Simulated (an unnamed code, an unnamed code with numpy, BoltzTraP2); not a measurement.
# AlN: deformation potentials from strained cells, part 2 of 2

Aim: how do the band edges of AlN move and split under small strains? The cell was relaxed beforehand at this level; its volume lies 4.2 % under that of the starting entry.

unnamed code; DFT LDA, scalar-relativistic, plane waves, PAW.

So far. Step 5 (Strained cell: uniform, -0.5 %): The run ends at a pressure of 3.52 GPa. Step 8 (Strained cell: along z, +0.5 %): At this level the gap is 3.57 eV on the k-mesh of the self-consistent run, which can miss the band edges.

## Step 9: Strained cell: along z, -0.5 %

The opposite sign, so that central differences cancel the even orders.

The cell differs from the one that the last finished run ended in (c 4.122 → 4.081 Å).

Contents of input.yaml:

```yaml
crystal:
  lattice:
    - [3.2756591287, 0.0, 0.0]
    - [-1.6378295644, 2.8368040196, 0.0]
    - [0.0, 0.0, 4.0812968166]
  atoms:
    - { symbol: Al, position: [0.3333333333, 0.6666666667, 0.75] }
    - { symbol: Al, position: [0.6666666667, 0.3333333333, 0.25] }
    - { symbol: "N", position: [0.3333333333, 0.6666666667, 0.25] }
    - { symbol: "N", position: [0.6666666667, 0.3333333333, 0.75] }
kpoints:
  mp_grid: { grid: [6, 6, 4] }
hamiltonian:
  xc: lda
scf:
  occupations: { method: gaussian, width: 0.01 }
  n_extra_bands: 7
output:
  forces: true
  stress: true
  eigenvalues: true
  eigenstates:
    kpoints:
      - [0.0, 0.0, 0.0]
      - [0.5, 0.5, 0.0]
      - [0.0, 0.5, 0.0]
      - [0.5, 0.0, 0.0]
      - [0.0, 0.0, 0.0]
  write_potential: true
  volumetric_format: npy
```

Started as:

```
$ dft run input.yaml --threads 2 --pin off --max-ram 5120MiB --backend cpu --events-out ev --progress --plain --runs-dir out
```

Numbers of over 12 decimals in the logs are rounded to 6 here.

The log of the run:

```text
[...]
Crystal: 4 atoms, lattice volume = 37.925 Å³
Basis set: ecut = 420 eV, 745 PW (Γ)
Bands: 15, of which v1, the nominal top of the filled ones, is band 8 counted from 1 (7 counted from 0)
Symmetry: 24 space group operations
[...]
k-points: 21 of 144
[...]
k-point 0: bands = [... 4 lower, 5.8401, 7.6245, 7.6245, 9.2404, 12.9062, 13.8825, 17.5340, 17.5340, ... 3 higher]
  k-point 1: bands = [... 4 lower, 6.0783, 7.3452, 7.3452, 7.8792, 13.9361, 14.5468, 17.2158, 17.2158, ... 3 higher]
  k-point 2: bands = [... 4 lower, 6.6882, 6.6882, 6.6882, 6.6882, 15.1509, 15.1509, 17.6841, 17.6841, ... 3 higher]
  k-point 20: bands = [... 4 lower, 3.9242, 3.9242, 8.4543, 8.4543, 16.1522, 16.1522, 17.7670, 17.7670, ... 3 higher]
[key lines of the parts left out:]
SCF converged after 6 iterations
Free energy (F): -1779.352356 eV
Fermi energy:    11.073324 eV
P = ⅓ Tr σ = 1.0369 GPa (10.369 kbar)
```

It took 0.6 s on 2 threads of Arm Neoverse V2, shared host; peak memory 0.26 GiB.

From the run's Fermi level; bands 1 to 8 are filled. Levels at the listed points:

```
 k1   k2  k3  band 6 (eV)  band 7 (eV)  band 8 (eV)  band 9 (eV)  band 10 (eV)  band 11 (eV)
  0    0   0       -3.449       -3.449       -1.833        1.833         2.809         6.461
0.5  0.5   0       -6.076       -4.853       -3.208        2.042         5.457         5.746
  0  0.5   0       -6.076       -4.853       -3.208        2.042         5.457         5.746
0.5    0   0       -6.076       -4.853       -3.208        2.042         5.457         5.746
  0    0   0       -3.449       -3.449       -1.833        1.833         2.809         6.461
```

The run ends at a pressure of 1.04 GPa.

## Step 10: Deformation potentials

Levels of different cells share no zero. Differences between bands need none; single edges are taken against the potential at the nuclei.

This step: DFT LDA, scalar-relativistic, plane waves, PAW (unnamed code with numpy post-processing).

This step gave:

```yaml
modulus_for_uniform_scaling_voigt: 227 GPa
conduction_volume_potential: -5.743 eV, from the electrostatic potential at the nuclei
valence_volume_potential: 1.592 eV, from the electrostatic potential at the nuclei
longitudinal_constants: 372.1, 372.1, 326.5 GPa, along x, y and z of the run's Cartesian frame, ions relaxed
effective_acoustic_potentials: 5.45, 4.17 eV, electrons and holes, as the scattering model takes them: the volume part, with a shear part where a uniaxial potential or b and d were obtained; below cubic symmetry the r.m.s. over the strain directions that were run, each counted once
bulk_modulus: 223.1 GPa
volume_deformation_potential_of_the_gap: -7.335 eV, dE_gap/dlnV
pressure_coefficient_of_the_gap: 34.6 meV/GPa
```

Central differences at +-0.005; hydro per unit volume strain; mean over a degenerate set; potential at the nuclei: smooth potential under a Gaussian of 0.2 Å, mean over atoms; neither reference gives absolute potentials. Deformation, by row:

```
strain        band  point  kx (Å⁻¹)  ky (Å⁻¹)  kz (Å⁻¹)  dE/d(strain), from the electrostatic potential at the nuclei (eV)  the same from the deepest semicore band (eV)  lowest branch less the mean (eV)  highest branch less the mean (eV)
 hydro  conduction      Γ         0         0         0                                                             -5.743                                             -                                 -                                  -
 hydro  conduction      M    -0.959     0.554         0                                                             -1.166                                             -                                 -                                  -
 hydro     valence      Γ         0         0         0                                                              1.592                                             -                                 -                                  -
    xx  conduction      Γ         0         0         0                                                             -6.728                                             -                                 -                                  -
    xx  conduction      M    -0.959     0.554         0                                                              0.903                                             -                                 -                                  -
    xx  conduction      M         0    -1.107         0                                                             -9.783                                             -                                 -                                  -
    xx     valence      Γ         0         0         0                                                             -0.546                                             -                                 -                                  -
    zz  conduction      Γ         0         0         0                                                             -3.767                                             -                                 -                                  -
    zz  conduction      M    -0.959     0.554         0                                                              1.823                                             -                                 -                                  -
    zz     valence      Γ         0         0         0                                                              5.875                                             -                                 -                                  -
```

One per cent more volume, by uniform scaling, moves the gap of 3.62 eV by -73 meV.

## Step 11: Summary of results

- modulus for uniform scaling (Voigt): 227 GPa
- conduction volume potential: -5.743 eV, from the electrostatic potential at the nuclei
- valence volume potential: 1.592 eV, from the electrostatic potential at the nuclei
- longitudinal constants: 372.1, 372.1, 326.5 GPa, along x, y and z of the run's Cartesian frame, ions relaxed
- effective acoustic potentials: 5.45, 4.17 eV, electrons and holes, as the scattering model takes them: the volume part, with a shear part where a uniaxial potential or b and d were obtained; below cubic symmetry the r.m.s. over the strain directions that were run, each counted once
- bulk modulus: 223.1 GPa
- volume deformation potential of the gap: -7.335 eV, dE_gap/dlnV
- pressure coefficient of the gap: 34.6 meV/GPa

What this shows: The gap changes by -7.33 eV per unit of uniform volume strain, and by 35 meV per GPa of hydrostatic pressure. Uniform shrinking of the cell opens the gap. Differences between bands need no reference. Shifts of a single edge depend on the reference, and the one used here is not absolute. Below cubic symmetry pressure strains the axes unequally, so the pressure coefficient is built from the potentials along the axes and differs from −a/B.

[Launcher and loader lines and one remark on files are left out of these logs.]

[Logs are printed without paths, hosts, clocks, repeated set-up lines and the standing remarks that a program may print on its own settings, such as how far it seeks lower states.]

[Hosts, paths, dates, database ids (printed as entryN), source tags and the programs' standing remarks are cut or masked in the printed files.]
